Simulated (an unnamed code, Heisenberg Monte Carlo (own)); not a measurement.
# hypothetical TlCrO2: the spin model worked by hand

Task: from a short table of exchange couplings for hypothetical TlCrO2, derive the molecular field and what follows from it.

Calculated with the unnamed code; PBEsol with U = 2.1 eV on Cr d; plane-wave spin-polarised DFT, collinear, default PAW files, exchange couplings from one run's states.

In doubt: couplings from runs with rigid moments are approximate, which bears on exchange couplings and what follows from them.

### 1. Set-up

The structure is trigonal, space group P-3m1 (No. 164). Conventional cell: a = 3.041 Å, b = 3.041 Å, c = 6.498 Å, α = 90.00°, β = 90.00°, γ = 120.00°. Nearest to Cr lie 6 O at 2.01 Å. Tl has 6 O at 2.87 Å and 6 Tl at 3.04 Å nearest. Nearest to O lie 3 Cr at 2.01 Å. Relaxed from a cell built as: invented: TlCrTe2 (P-3m1) with O for Te. Farther neighbours and most contacts between anions are not listed.

### 2. What the run gave

Contents of input.yaml:

```yaml
crystal:
  lattice:
    - [3.04091968, -2.4e-07, 0.0]
    - [-1.52045963, 2.63351382, 0.0]
    - [0.0, 0.0, 12.99686034]
  atoms:
    - { symbol: Cr, position: [0.0, 0.0, 0.25], spin: 2.4 }
    - { symbol: Cr, position: [0.0, 0.0, 0.75], spin: -2.4 }
    - { symbol: Tl, position: [0.0, 0.0, 0.0] }
    - { symbol: Tl, position: [0.0, 0.0, 0.5] }
    - { symbol: O, position: [0.66666667, 0.33333333, 0.32493376] }
    - { symbol: O, position: [0.66666667, 0.33333333, 0.82493376] }
    - { symbol: O, position: [0.33333333, 0.66666667, 0.17506624] }
    - { symbol: O, position: [0.33333333, 0.66666667, 0.67506624] }
magnetization:
  spin_polarized: true
kpoints:
  mp_grid: { grid: [8, 8, 2] }
  band_path:
    path:
      - [0.0, 0.0, 0.0]
      - [0.4999999996, 9.0e-10, 0.0]
      - [0.3333333331, 0.3333333345, 0.0]
      - [0.0, 0.0, 0.0]
      - [0.0, 0.0, 0.5]
      - [0.4999999996, 9.0e-10, 0.5]
      - [0.3333333331, 0.3333333345, 0.5]
    npoints: 11
hamiltonian:
  xc: pbesol
  hubbard:
    sites: [{ species: Cr, l: d, u_eff: 2.1, starting_ns: occupation_matrices }]
scf:
  occupations: { method: fermi_dirac, width: 0.1 }
  lower_state_search: "off"
output:
  write_bands: true
  eigenstates:
    nscf_kmesh: { grid: [8, 8, 2] }
    top_band: c78
    exchange_couplings: { magnetic: [{ species: Cr }] }
checkpoint:
  read: ground.run
```

The run is started by

```bash
dft run input.yaml --threads 2 --pin off --max-ram 5120MiB --backend cpu --events-out ev --progress --plain --runs-dir out
```

Numbers of over 12 decimals in the logs are rounded to 6 here.

What it wrote:

```text
[...]
k-point 1 ↑: bands = [... 35 lower, 10.0953, 10.1125, 10.1125, 11.7434, 14.4374, 14.5063, 14.8071, 14.8071, ... 7 higher]
  k-point 2 ↑: bands = [... 35 lower, 10.3983, 10.7642, 10.7933, 11.7534, 14.2602, 14.4896, 14.8672, 15.0344, ... 7 higher]
  k-point 19 ↓: bands = [... 35 lower, 10.2311, 10.5476, 11.1286, 11.2489, 12.2893, 12.5426, 14.2583, 14.6317, ... 7 higher]
Occupation matrices written to <dir>
[key lines of the parts left out:]
SCF converged after 12 iterations
Magnetization: -0.0000 μB (39.0000 up, 39.0000 down)
Free energy (F): -31531.239488 eV
Fermi energy:    11.801776 eV
```

It took 2.5 min on 2 threads of Arm Neoverse V2, shared host; peak memory 1.3 GiB.

This run about the antiferromagnetic state, at constrained moments, gave the couplings below. The convention is E = −Σ J_ij e_i·e_j over ordered pairs of unit vectors, so every pair counts twice and J > 0 favours parallel moments. The Cr atoms that carry the moments see the same couplings, so one of them stands for all; s is +1 for neighbours whose moment is parallel in this state and −1 for opposed ones.

| distance (Å) | neighbours z | s | J (meV) |
| --- | --- | --- | --- |
| 3.04 | 6 | +1 | 3.87 |
| 5.27 | 6 | +1 | -0.0881 |

Shells beyond 5.27 Å are left out: from this cut on the running sum stays, over the next shells, within 2.5 % of the sum out to 11.0 Å, so closeness to the program's value is partly built in; the exercise shows the formula.

### 3. The molecular field

Replace the neighbours of one spin by their thermal mean, ⟨e_j⟩ = s_j m ẑ. Since each pair enters the energy twice, the spin feels E = −h e_z with h = 2 J₀ m and J₀ = Σ z s J. A classical unit vector in this field has m = L(h/k_BT), and the Langevin function starts as L(x) ≈ x/3. A solution with m ≠ 0 first appears where 2 J₀/(3 k_BT) = 1.

| distance (Å) | z × s × J | term (meV) | running J₀ (meV) | 2 J₀/3k_B (K) |
| --- | --- | --- | --- | --- |
| 3.04 | 6 × (+1) × (3.87) | 23.2 | 23.2 | 180 |
| 5.27 | 6 × (+1) × (-0.0881) | -0.529 | 22.7 | 176 |

With k_B = 0.08617 meV/K: T = 2 × 22.69 / (3 × 0.08617) = 176 K. The program, summing all shells, gives 177 K.

### 4. Energies of other orders

The energy of a collinear order is −Σ z s J a spin, with the signs s of that order. Summed by program over every pair out to 11.0 Å, against the free energies of self-consistent runs at a smearing of 0.1 eV (meV a magnetic atom, above «antiferro q=(0,0,1/2) +−»; q in fractions of the reciprocal vectors of the smallest cell):

| typed order | from the couplings | self-consistent | largest moment (μB) |
| --- | --- | --- | --- |
| ferro + | 0.855 | 1.79 | 2.41 |
| antiferro q=(0,1/2,0) +− | 29.0 | 25.7 | 2.36 |
| antiferro q=(0,1/2,1/2) +− | 31.1 | 28.3 | 2.36 |

### 5. What came out

```json
{
  "J₀ from the table": "22.7 meV",
  "mean-field temperature by hand": "176 K",
  "mean-field temperature of the program": "177 K"
}
```

In words: The table gives J₀ = 22.7 meV and a mean-field temperature of 176 K, 0.66 % from the program's value. Summed by distance, the neighbours at 3.04 Å support the order most, with 23.2 meV. The couplings miss the energies of the other orders by up to 52 %; leaving out the last 1 Å of pairs moves the sums by up to 0.891 meV. Fluctuations lower the estimate: 89.1 K by Tyablikov and 101 K by Monte Carlo (own code), smoothed heat-capacity peak, against 177 K in mean field.

**Limits.** In sibling runs with other settings (the kind of rotation and strain; 1 of 7 at rigid moments) the mean-field temperature, where this order stays the lowest by its couplings, runs from 88.4 to 205 K. This exercise is set only for crystals whose listed pairs give the program's mean-field value within 4 %, so that agreement is no test of the method. Temperatures are for classical spins of fixed length. The program's own search for lower states was off in the run that this rests on. This state has no gap, for one spin at least. Whether the real crystal is a metal was not checked: correlation or a distortion that this level or cell lacks can open a gap in such compounds, and a U can create order in a metal. The compound is invented; its stability against other structures was not tested.

[Logs and program files are shortened in this print: banners, set-up blocks, solver, clock and traceback lines can be left out without a mark of their own.]

[Logs are printed without paths, hosts, clocks, repeated set-up lines and the standing remarks that a program may print on its own settings, such as how far it seeks lower states.]

[Hosts, paths, dates, database ids (printed as entryN), source tags and the programs' standing remarks are cut or masked in the printed files.]

[Where a cell is said to come from a database of computed structures, the database is the Materials Project.]
